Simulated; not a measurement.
# hypothetical GdCuC2: which magnetic order is lowest, part 2 of 2

Does hypothetical GdCuC2 prefer parallel or opposed moments?

Plane-wave spin-polarised DFT; first run at PBEsol with U = 6 eV on Gd f; each input names its own settings.

So far, largest site moment (μB): step 4 (order 1, typed as ferro +) 6.99.

In doubt: couplings from runs with rigid moments are approximate, which bears on exchange couplings and what follows from them.

## Step 5: Start 2: antiferro q=(1/2,1/2,1/2) +−

Level of this step: PBEsol with U = 6 eV on Gd f; plane-wave spin-polarised DFT, collinear, default PAW files, self-consistent single point.

Wavevectors q are in fractions of the reciprocal vectors of the first cell as typed.

Opposed moments come next; the k mesh has the same density, so that energies compare.

The cell is doubled to 8 atoms to hold this order.

The input, input.yaml:

```yaml
crystal:
  lattice:
    - [7.19127108, 0.0, 0.0]
    - [3.59563554, 2.24986182, 3.10325021]
    - [3.59563554, -2.24986182, 3.10325021]
  atoms:
    - { symbol: Gd, position: [0.99706753, 0.00293247, 0.00293247], spin: 7.0 }
    - { symbol: Gd, position: [0.49706753, 0.00293247, 0.00293247], spin: -7.0 }
    - { symbol: Cu, position: [0.86306603, 0.38693397, 0.38693397] }
    - { symbol: Cu, position: [0.36306603, 0.38693397, 0.38693397] }
    - { symbol: C, position: [0.552439495, 0.84975286, 0.54536815] }
    - { symbol: C, position: [0.052439495, 0.84975286, 0.54536815] }
    - { symbol: C, position: [0.552439495, 0.54536815, 0.84975286] }
    - { symbol: C, position: [0.052439495, 0.54536815, 0.84975286] }
magnetization:
  spin_polarized: true
kpoints:
  mp_grid: { grid: [5, 10, 10] }
hamiltonian:
  xc: pbesol
  hubbard: { sites: [{ species: Gd, l: f, u_eff: 6.0 }] }
scf:
  occupations: { method: fermi_dirac, width: 0.05 }
checkpoint:
  write: ground.run
  compress: false
  write_wavefunctions: false
  write_every: 100000
```

Command:

```console
$ dft run input.yaml --threads 2 --pin off --max-ram 5120MiB --backend cpu --events-out ev --progress --plain --runs-dir out
```

Numbers of over 12 decimals in the logs are rounded to 6 here.

Log:

```text
[...]
Crystal: 8 atoms, lattice volume = 100.417 Å³
Basis set: ecut = 420 eV, 1957 PW (Γ)
Bands: 63, of which v1, the nominal top of the filled ones, is band 45 counted from 1 (44 counted from 0)
Symmetry: 4 space group operations
[...]
k-points: 93 of 500 (time reversal used)
[...]
Starting moments: Σ|m| = 14 μB on 2 of 8 sites
Starting magnetic order: antiferromagnet; a translation exchanges its spin sublattices: spin-degenerate at every k-point
[...]
SCF iter   1: F=—  HF=-32649.655138 eV  |F-HF|=—  |Δ(HF+E_count)|=         —  Δρ=3.91e-1 (↑3.91e-1 ↓3.91e-1)  dr2=5.18e2  dr2_m=2.86e-1  M=0.000 μB ∫|m|=14.681 μB  β_m=0.30  ethr=3.10e-3  ⟨swp⟩=6.0  Hψ=20940  notcnv=0  defer=12
[...]
SCF iter  15: F=-32620.296012 eV  HF=-32620.296012 eV  |F-HF|=9.26e-9  |Δ(HF+E_count)|=   2.14e-8  Δρ=2.35e-6 (↑2.35e-6 ↓2.35e-6)  dr2=2.86e-8  dr2_m=1.74e-11  M=0.000 μB ∫|m|=14.403 μB  ethr=1.11e-10  ⟨swp⟩=1.9  Hψ=16615  notcnv=0
SCF 1 converged in 15 iterations: F = -32620.296012 eV  dr2 = 2.86e-8
[...]
SCF converged after 15 iterations
Magnetization: 0.0000 μB (45.0000 up, 45.0000 down)
Absolute magnetization: 14.4131 μB (∫|ρ↑−ρ↓|, with the PAW one-centre terms)
[...]
Per-site moments (μB) at R_I (Å): [(7.000681, 1.102283), (-7.000681, 1.102283), (1.3902081637116045e-16, 0.807361), (-1.6995309661803316e-16, 0.807361), (-1.4711444727575892e-16, 0.564979), (2.0508381230043818e-16, 0.564979), (-1.473986391340763e-16, 0.564979), (2.9385021168310475e-17, 0.564979)]
Free energy (F): -32620.296012 eV
[...]
Internal energy: -32620.280945 eV  (E = F + TS)
E sigma→0 (E₀):  -32620.288479 eV
Entropy (-TS):   -0.015067 eV (-1.883 meV/atom)
Fermi energy:    15.522860 eV
[...]
Occupation matrices written to <dir>
```

It took 56 s on 2 threads of Arm Neoverse V2, shared host; peak memory 1.1 GiB.

Site moment by atom:

| atom | site moment (μB) |
| --- | --- |
| Gd1 | 7.00 |
| Gd2 | -7.00 |
| Cu3 | 0.00 |
| Cu4 | 0.00 |
| C5 | 0.00 |
| C6 | 0.00 |
| C7 | 0.00 |
| C8 | 0.00 |

The run ends antiferromagnetic, with moments up to 7.00 μB, 1.57 meV an atom below the first run in free energy.

## Step 6: Order 3, typed as antiferro q=(1/2,0,0) +−

A self-consistent run from these starting moments shows which magnetic state they lead to.

This order needs a doubled cell of 8 atoms.

This run holds the same structure in another cell (b 5.256 → 3.833 Å, c 5.256 → 3.833 Å, α 50.7 → 71.9°, β 46.8 → 90.0°, γ 46.8 → 90.0°).

input.yaml, the sections that differ from step 5:

```yaml
crystal:
  lattice:
    - [7.19127108, 0.0, 0.0]
    - [0.0, 2.24986182, 3.10325021]
    - [0.0, -2.24986182, 3.10325021]
  atoms:
    - { symbol: Gd, position: [0.0, 0.00293247, 0.00293247], spin: 7.0 }
    - { symbol: Gd, position: [0.5, 0.00293247, 0.00293247], spin: -7.0 }
    - { symbol: Cu, position: [0.25, 0.38693397, 0.38693397] }
    - { symbol: Cu, position: [0.75, 0.38693397, 0.38693397] }
    - { symbol: C, position: [0.25, 0.84975286, 0.54536815] }
    - { symbol: C, position: [0.75, 0.84975286, 0.54536815] }
    - { symbol: C, position: [0.25, 0.54536815, 0.84975286] }
    - { symbol: C, position: [0.75, 0.54536815, 0.84975286] }
# magnetization, kpoints, hamiltonian, scf, checkpoint: as in step 5
```

Log:

```text
[...]
Crystal: 8 atoms, lattice volume = 100.417 Å³
Basis set: ecut = 420 eV, 1969 PW (Γ)
Bands: 63, of which v1, the nominal top of the filled ones, is band 45 counted from 1 (44 counted from 0)
Symmetry: 4 space group operations
[...]
k-points: 93 of 500 (time reversal used)
[...]
Starting moments: Σ|m| = 14 μB on 2 of 8 sites
[...]
Free energy (F): -32620.288785 eV
[...]
Internal energy: -32620.273062 eV  (E = F + TS)
E sigma→0 (E₀):  -32620.280923 eV
Entropy (-TS):   -0.015723 eV (-1.965 meV/atom)
Fermi energy:    15.515503 eV
[...]
Occupation matrices written to <dir>
[key lines of the parts left out:]
SCF converged after 15 iterations
Magnetization: 0.0000 μB (45.0000 up, 45.0000 down)
```

Elapsed: 59 s, on 2 threads; peak memory 1.1 GiB; 2 min of CPU time.

Site moment by atom:

| atom | site moment (μB) |
| --- | --- |
| Gd1 | 6.99 |
| Gd2 | -6.99 |
| Cu3 | 0.00 |
| Cu4 | 0.00 |
| C5 | 0.00 |
| C6 | 0.00 |
| C7 | 0.00 |
| C8 | 0.00 |

The run ends antiferromagnetic, with moments up to 6.99 μB, 0.671 meV an atom below the first run in free energy.

## Step 7: Order 4, typed as antiferro q=(1/2,0,1/2) +−

A self-consistent run from these starting moments shows which magnetic state they lead to.

This order needs a doubled cell of 8 atoms.

This run holds the same structure in another cell (c 3.833 → 5.256 Å, α 71.9 → 76.9°, β 90.0 → 46.8°).

input.yaml, the sections that differ from step 6:

```yaml
crystal:
  lattice:
    - [7.19127108, 0.0, 0.0]
    - [0.0, 2.24986182, 3.10325021]
    - [3.59563554, -2.24986182, 3.10325021]
  atoms:
    - { symbol: Gd, position: [0.998533765, 0.00293247, 0.00293247], spin: 7.0 }
    - { symbol: Gd, position: [0.498533765, 0.00293247, 0.00293247], spin: -7.0 }
    - { symbol: Cu, position: [0.056533015, 0.38693397, 0.38693397] }
    - { symbol: Cu, position: [0.556533015, 0.38693397, 0.38693397] }
    - { symbol: C, position: [0.977315925, 0.84975286, 0.54536815] }
    - { symbol: C, position: [0.477315925, 0.84975286, 0.54536815] }
    - { symbol: C, position: [0.82512357, 0.54536815, 0.84975286] }
    - { symbol: C, position: [0.32512357, 0.54536815, 0.84975286] }
# magnetization, kpoints, hamiltonian, scf, checkpoint: as in step 6
```

Log:

```text
[...]
Crystal: 8 atoms, lattice volume = 100.417 Å³
Basis set: ecut = 420 eV, 1969 PW (Γ)
Bands: 63, of which v1, the nominal top of the filled ones, is band 45 counted from 1 (44 counted from 0)
Symmetry: 2 space group operations
[...]
k-points: 156 of 500 (time reversal used)
[...]
Starting moments: Σ|m| = 14 μB on 2 of 8 sites
[...]
Free energy (F): -32620.288464 eV
[...]
Internal energy: -32620.272877 eV  (E = F + TS)
E sigma→0 (E₀):  -32620.280670 eV
Entropy (-TS):   -0.015587 eV (-1.948 meV/atom)
Fermi energy:    15.518104 eV
[...]
Occupation matrices written to <dir>
[key lines of the parts left out:]
SCF converged after 15 iterations
Magnetization: 0.0000 μB (45.0000 up, 45.0000 down)
```

It took 99 s on 2 threads; peak memory 1.6 GiB; 3.3 min of CPU time.

The run ends antiferromagnetic, with moments up to 6.99 μB, 0.631 meV an atom below the first run in free energy.

## Step 8: Ranking

Lowest of the starts tried; no proof of the ground state. Ranking, by row:

| typed order | final state | order kept | energy over the lowest (meV an atom) | energy (meV a magnetic atom) | largest moment (μB) | net moment (μB a cell) | atoms |
| --- | --- | --- | --- | --- | --- | --- | --- |
| antiferro q=(1/2,1/2,1/2) +- | antiferromagnetic | yes | 0 | 0 | 7.001 | 0 | 8 |
| antiferro q=(1/2,0,0) +- | antiferromagnetic | yes | 0.903 | 3.614 | 6.992 | 0 | 8 |
| antiferro q=(1/2,0,1/2) +- | antiferromagnetic | yes | 0.944 | 3.774 | 6.992 | 0 | 8 |
| ferro + | ferromagnetic | yes | 1.574 | 6.297 | 6.988 | 7.092 | 4 |

## Step 9: Check by the couplings

Couplings from a run on the lowest state (rigid moments), for some of the shells:

| pair | distance (Å) | mean J (meV) | range within the shell (meV) |
| --- | --- | --- | --- |
| Gd–Gd | 3.60 | 0.459 | 0 |
| Gd–Gd | 3.83 | -0.731 | 0 |
| Gd–Gd | 4.50 | 0.0541 | 0 |
| Gd–Gd | 5.26 | -0.112 | 0 |
| Gd–Gd | 5.76 | -0.190 | 0 |
| Gd–Gd | 6.21 | -0.0826 | 0 |
| Gd–Gd | 7.17 | -0.0131 | 0 |
| Gd–Gd | 7.19 | -0.0546 | 0 |

With E = −Σ J e·e over ordered pairs, summed pair by pair out to 11.69 Å, the orders cost (meV a magnetic atom):

| typed order | self-consistent | from the couplings |
| --- | --- | --- |
| antiferro q=(1/2,1/2,1/2) +- | 0.0 | 0.0 |
| antiferro q=(1/2,0,0) +- | 3.6 | 3.9 |
| antiferro q=(1/2,0,1/2) +- | 3.8 | 3.5 |
| ferro + | 6.3 | 6.6 |

## Step 10: Summary of results

* lowest state found: antiferromagnetic (typed antiferro q=(1/2,1/2,1/2) +−)
* largest site moment in that state: 7.00 μB
* net moment a cell in that state: 0 μB
* next state: antiferromagnetic, 3.61 meV a magnetic atom higher

In words: Of the runs that finished, the antiferromagnetic state from the start «antiferro q=(1/2,1/2,1/2) +−» lies lowest, with moments up to 7.00 μB, 3.6 meV a magnetic atom below the next, another antiferromagnetic state. The moments on Gd change by no more than 1 % between the orders, so they keep their size. A coupling run on the lowest state with moments reads a negative rotation (-3.6 meV a cell at q = (0.42, -0.33, -0.33) of its cell, a point of a coarse mesh), so another order, collinear or not, may lie lower; for orders in the ranking the self-consistent energies outweigh this reading. The couplings rank the orders otherwise than the self-consistent runs; why was not tested. Over both relaxations the volume changed by +0.4 %. The shortest Gd–Gd distance went from 3.67 to 3.60 Å.

**Limits.** Only free energies at a smearing of 0.05 eV are compared; with states at the Fermi level the differences shift at zero width. Only the starts of this study were tried, which is no proof of the ground state: further patterns and wavevectors are not in the ranking. The 4f shell is half filled, so it carries no orbital moment to first order.

[Logs and program files are shortened in this print: banners, set-up blocks, solver, clock and traceback lines can be left out without a mark of their own.]

[Logs are printed without paths, hosts, clocks, repeated set-up lines and the standing remarks that a program may print on its own settings, such as how far it seeks lower states.]

[Hosts, paths, dates, database ids (printed as entryN), source tags and the programs' standing remarks are cut or masked in the printed files.]

[Where a cell is said to come from a database of computed structures, the database is the Materials Project.]
